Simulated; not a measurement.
## Polarisability and absorbance of two-dimensional Al2Se3 (model structure)

Wanted: the polarisability per area and the absorbance of a Al2Se3 (model structure) sheet. The cell was made here by substitution or stacking, whether or not such a phase is known.

Calculated with an electronic-structure code; DFT, PBE, plane-wave PAW, default files, scalar-relativistic, independent-particle optical response without local fields.

Most raw output is cut from this account.

## Step 1: Starting point

The cell holds 5 atoms: 3 Se and 2 Al. Cell: a = 3.742 Å, b = 3.742 Å, c = 35.821 Å, α = 90.0°, β = 90.0°, γ = 60.0°. All In replaced by Al in a single layer of In2Se3. Vacuum lies along c. The height across the vacuum is the one that the program set for its solve, not the one typed.

## Step 2: Relaxation

The structure was built or cut out here, so it is relaxed before any spectrum is computed.

This step: DFT, PBE, plane-wave PAW, default files, scalar-relativistic, relaxation.

Contents of input.yaml:

```yaml
crystal:
  lattice:
    - [3.74231399, 0.0, 0.0]
    - [1.86940126, 3.24166985, 0.0]
    - [0.0, 0.0, 22.38511104]
  atoms:
    - { symbol: Se, position: [0.6664557, 0.66659413, 0.63424845] }
    - { symbol: Se, position: [0.99876171, 0.99970016, 0.36575155] }
    - { symbol: Se, position: [0.33260871, 0.33314714, 0.5] }
    - { symbol: Al, position: [0.0, 0.0, 0.57865616] }
    - { symbol: Al, position: [0.66521741, 0.66629429, 0.42134384] }
  periodic: [true, true, false]
kpoints:
  mp_grid: { grid: [8, 8, 1] }
scf:
  occupations: { method: fermi_dirac, width: 0.05 }
hamiltonian:
  xc: pbe
  pseudopotentials: { kind: paw }
output:
  forces: true
  stress: true
relax:
  f_tol: 0.02
  max_steps: 50
  cell: {}
```

The run is started by

```bash
$ dft run input.yaml --threads 4 --pin off --max-ram 8192MiB --backend cpu --events-out ev --progress --plain --runs-dir out
```

It took 18 s on 4 threads of AMD EPYC 9R14 (Zen 4), shared host; peak memory 1 GiB.

With the open boundary the program solves in a cell lengthened to 35.8 Å along the normal; volumes below are of that cell.

Step by step:

```tsv
step	energy less that of the first step (eV)	largest force component (eV/Å)	volume (Å³)
1	0.0000	0.3137	434.55
2	-0.0184	0.1524	423.24
3	-0.0269	0.0279	423.19
4	-0.0271	0.0017	423.60
5*	-0.0268	0.0018	423.60
```

Relaxation steps marked * repeat the geometry before them on a plane-wave basis chosen anew for their cell, so energy and pressure can jump there.

Forces are held to the 2 operations that the run works with; a distortion that breaks them can't arise in this run.

```tsv
cell as run	before	after	change
a (Å)	3.742	3.695	-1.3 %
b (Å)	3.742	3.695	-1.3 %
γ (°)	60.03	60.00	-0.0 %
```

The atoms that moved most (Å, along periodic axes as changes of fractional coordinates times the final cell, across vacuum about the mean position):

```tsv
atom	dx	dy	dz	length
Al4	-0.003	-0.001	0.019	0.019
Al5	0.003	0.001	-0.019	0.019
Se1	-0.002	0.000	0.005	0.005
Se2	0.002	0.000	-0.005	0.005
```

The relaxation ends with a largest force component of 0.0018 eV/Å.

## Step 3: Ground state and bands

First the ground state: is it a metal or has it a gap?

This step: DFT, PBE, plane-wave PAW, default files, scalar-relativistic, ground state.

The cell differs from the one that the last finished run ended in (c 35.821 → 21.020 Å).

Contents of input.yaml:

```yaml
crystal:
  lattice:
    - [3.6952298254, 0.0010002795, 0.0]
    - [1.8467477304, 3.2007207278, 0.0]
    - [0.0, 0.0, 21.02]
  atoms:
    - { symbol: Se, position: [0.6660268727, 0.6664961339, 0.6432021758] }
    - { symbol: Se, position: [0.9991905393, 0.9997981541, 0.3567978242] }
    - { symbol: Se, position: [0.332608706, 0.333147144, 0.5] }
    - { symbol: Al, position: [-0.0006358168, -0.0001612873, 0.5846648718] }
    - { symbol: Al, position: [0.6658532288, 0.6664555753, 0.4153351282] }
kpoints:
  mp_grid: { grid: [8, 8, 1] }
  band_path:
    path:
      - [0.0, 0.0, 0.0]
      - [0.0, -0.5, 0.0]
      - [0.33333333, -0.33333333, 0.0]
      - [0.0, 0.0, 0.0]
    npoints: 20
scf:
  occupations: { method: fermi_dirac, width: 0.05 }
  n_extra_bands: 9
hamiltonian:
  xc: pbe
  pseudopotentials: { kind: paw }
output:
  forces: true
  stress: true
  populations: true
  write_bands: true
```

The job ended after 4.3 s (4 threads; peak memory 0.79 GiB).

This step gave:

* free energy: -17486.1632 eV
* Fermi energy: -0.03369 eV
* gap by band count: 0.7637 eV
* electrons: 54
* symmetry operations: 2
* gap on the path: 0.7630 eV
* least direct gap on the path: 1.299 eV

There is a gap, 0.76 eV on the path, so no carriers' term is needed.

The electronic bands at the labelled points (eV, zero at the Fermi level; v1 is the highest filled band, c1 the lowest empty one):

```tsv
point	v4	v3	v2	v1	c1	c2	c3	c4
Γ	-0.63	-0.63	-0.47	-0.47	2.25	3.56	3.59	4.71
halfway	-1.86	-1.31	-0.86	-0.58	1.77	3.73	4.24	5.05
M	-2.38	-1.84	-0.97	-0.94	0.36	2.94	3.50	4.75
halfway	-2.58	-2.06	-1.74	-1.00	1.51	3.21	4.63	5.14
K	-3.64	-1.63	-1.63	-1.58	2.40	2.40	4.80	6.83
halfway	-2.08	-1.70	-1.42	-0.65	2.48	3.42	5.04	5.41
Γ	-0.63	-0.63	-0.47	-0.47	2.25	3.56	3.59	4.71
```

## Step 4: Spectrum

With the density converged, the vertical transitions are summed over the zone.

This step: DFT, PBE, plane-wave PAW, default files, scalar-relativistic, independent-particle optical response without local fields.

input.yaml, the sections that differ from step 3:

```yaml
kpoints:
  mp_grid: { grid: [8, 8, 1] }
scf:
  occupations: { method: fixed }
output:
  optics:
    e_range: [0, 15]
    de: 0.05
    sigma: 0.05
    nscf_kmesh: { grid: [12, 12, 1] }
    bands: { spectra_wanted_up_to: 15 }
# crystal, hamiltonian: as in step 3
```

The job ended after 62 s (4 threads; peak memory 2.1 GiB).

This step gave:

| Quantity | Value |
| --- | --- |
| static polarisability along x | 6.530 Å |
| onset (0.5 % absorbance, or the direct gap if higher) | 1.299 eV |
| strongest absorbance peak | 5.799 eV |
| peak absorbance | 30.63 % |
| least direct gap on the mesh | 1.299 eV |
| bands summed | 81 |
| spectra valid up to | 20.99 eV |
| program's estimate of the k-sum error in Im epsilon | 0.09 % |
| electrons in the f-sum | 23.55 |

The absorbance of the free sheet, E ∥ x or y has structure finer than the step of the table below, so its rows give means over 0.5 eV, whole bins alone (the curve runs from 0 to 15 eV). Peaks (eV: height): 5.05: 27.7, 5.80: 30.6, 6.95: 26.5.

Absorbance of the free sheet, E ∥ x or y against photon energy; means over each step:

```tsv
photon energy (eV)	absorbance of the free sheet, E ∥ x or y (%)
0.5	0
1.0	0.00976
1.5	1.39
2.0	1.03
2.5	2.14
3.0	11.1
3.5	13.3
4.0	17.5
4.5	18.2
5.0	25.9
5.5	24.6
6.0	24.1
6.5	21.9
7.0	23.9
7.5	18.8
8.0	16.5
8.5	12.9
9.0	11.1
9.5	9.09
10.0	9.36
10.5	7.92
11.0	6.29
11.5	5.29
12.0	4.70
12.5	4.56
13.0	4.57
13.5	4.00
14.0	3.86
14.5	3.61
```

The Im polarisability per area, E ∥ x or y has structure finer than the step of the table below, so its rows give means over 0.5 eV, whole bins alone (the curve runs from 0 to 15 eV). Peaks (eV: height): 1.35: 2.37, 3.00: 8.41, 3.90: 9.41, 4.85: 12.8, 5.80: 12.6, 6.95: 8.44.

Table of Im polarisability per area, E ∥ x or y by photon energy; means over each step:

```tsv
photon energy (eV)	Im polarisability per area, E ∥ x or y (Å)
0.5	0
1.0	0.0123
1.5	1.50
2.0	0.824
2.5	1.36
3.0	6.65
3.5	6.96
4.0	8.47
4.5	7.91
5.0	11.4
5.5	9.61
6.0	8.68
6.5	6.92
7.0	7.30
7.5	4.96
8.0	3.96
8.5	2.79
9.0	2.21
9.5	1.67
10.0	1.64
10.5	1.30
11.0	0.966
11.5	0.768
12.0	0.650
12.5	0.603
13.0	0.581
13.5	0.487
14.0	0.452
14.5	0.407
```

Re polarisability per area, E ∥ x or y against photon energy:

```tsv
photon energy (eV)	Re polarisability per area, E ∥ x or y (Å)
0.0	6.53
0.5	6.66
1.0	7.23
1.5	6.80
2.0	7.55
2.5	9.65
3.0	10.6
3.5	6.77
4.0	5.30
4.5	5.01
5.0	2.84
5.5	1.44
6.0	-2.18
6.5	-0.593
7.0	-3.75
7.5	-3.78
8.0	-3.79
8.5	-3.71
9.0	-3.27
9.5	-2.89
10.0	-2.39
10.5	-2.49
11.0	-2.22
11.5	-1.96
12.0	-1.77
12.5	-1.49
13.0	-1.44
13.5	-1.34
14.0	-1.22
14.5	-1.21
15.0	-1.10
```

## Step 5: Static response with local fields

Perturbation theory gives the static response with local fields and the functional's kernel, and it needs no empty bands.

This step: DFT, PBE, plane-wave PAW, default files, scalar-relativistic, static field response by perturbation theory with local fields.

Edit input.yaml of step 4 so:

```diff
@@ -11,2 +11,3 @@
     - { symbol: Al, position: [0.6658532288, 0.6664555753, 0.4153351282] }
+  periodic: [true, true, false]
 kpoints:
@@ -18,8 +19,2 @@
   pseudopotentials: { kind: paw }
-output:
-  optics:
-    e_range: [0, 15]
-    de: 0.05
-    sigma: 0.05
-    nscf_kmesh: { grid: [12, 12, 1] }
-    bands: { spectra_wanted_up_to: 15 }
+dielectric: {}
```

Wall time 2.1 min (4 threads); peak memory 2.8 GiB.

Numbers from this step:

- static polarisability along x: 5.995 Å

Polarisability per area with local fields (Å):

```
 6.00 -0.01  0.00
-0.01  6.00  0.00
 0.00  0.00  0.63
```

Diagonal elements. Born, by row:

```tsv
atom	Z*xx (e)	Z*yy (e)	Z*zz (e)
Se1	-2.046	-2.044	-0.131
Se2	-2.046	-2.044	-0.131
Se3	-3.48	-3.492	-0.306
Al4	3.786	3.79	0.284
Al5	3.786	3.79	0.284
```

The principal values of the polarisability per area with local fields are 0.63, 5.99 and 6.01 Å.

## Step 6: What came out

```json
{
  "gap on the path": "0.763 eV",
  "least direct gap on the path": "1.30 eV",
  "static polarisability along x": "6.53 Å",
  "onset (0.5 % absorbance, or the direct gap if higher)": "1.30 eV",
  "strongest absorbance peak": "5.80 eV",
  "peak absorbance": "30.6 %",
  "static polarisability along x (static response with local fields)": "6.00 Å"
}
```

At this level (PBE, independent particles) the Al2Se3 sheet has a static in-plane polarisability of 6.53 Å (6.00 Å with local fields) and absorbs 1.1 % of green light at normal incidence. The gap is indirect (0.76 eV), so absorption without phonons can begin only at the direct gap of 1.30 eV. In the base run the highest peak of the absorbance is 30.6 % of normally incident light, at 5.80 eV (E ∥ x, up to 15 eV). With local fields and the functional's kernel the static response is 6.00 against 6.53 for independent particles (-8 %). In the base spectrum excitons and phonon-assisted transitions are missing, and so are local fields; PBE gaps are as a rule too small, which pulls the onset down and the polarisability up. In the base run ε includes the program's bounded estimate of what the bands above those summed add. In the base run the cell is 21.0 Å high, and the in-plane polarisability is (ε − 1) times that height over 4π; a run in another cell uses its own height.

[Logs are printed without paths, hosts, clocks, repeated set-up lines and the standing remarks that a program may print on its own settings, such as how far it seeks lower states.]

[Hosts, paths, dates, database ids (printed as entryN), source tags and the programs' standing remarks are cut or masked in the printed files.]
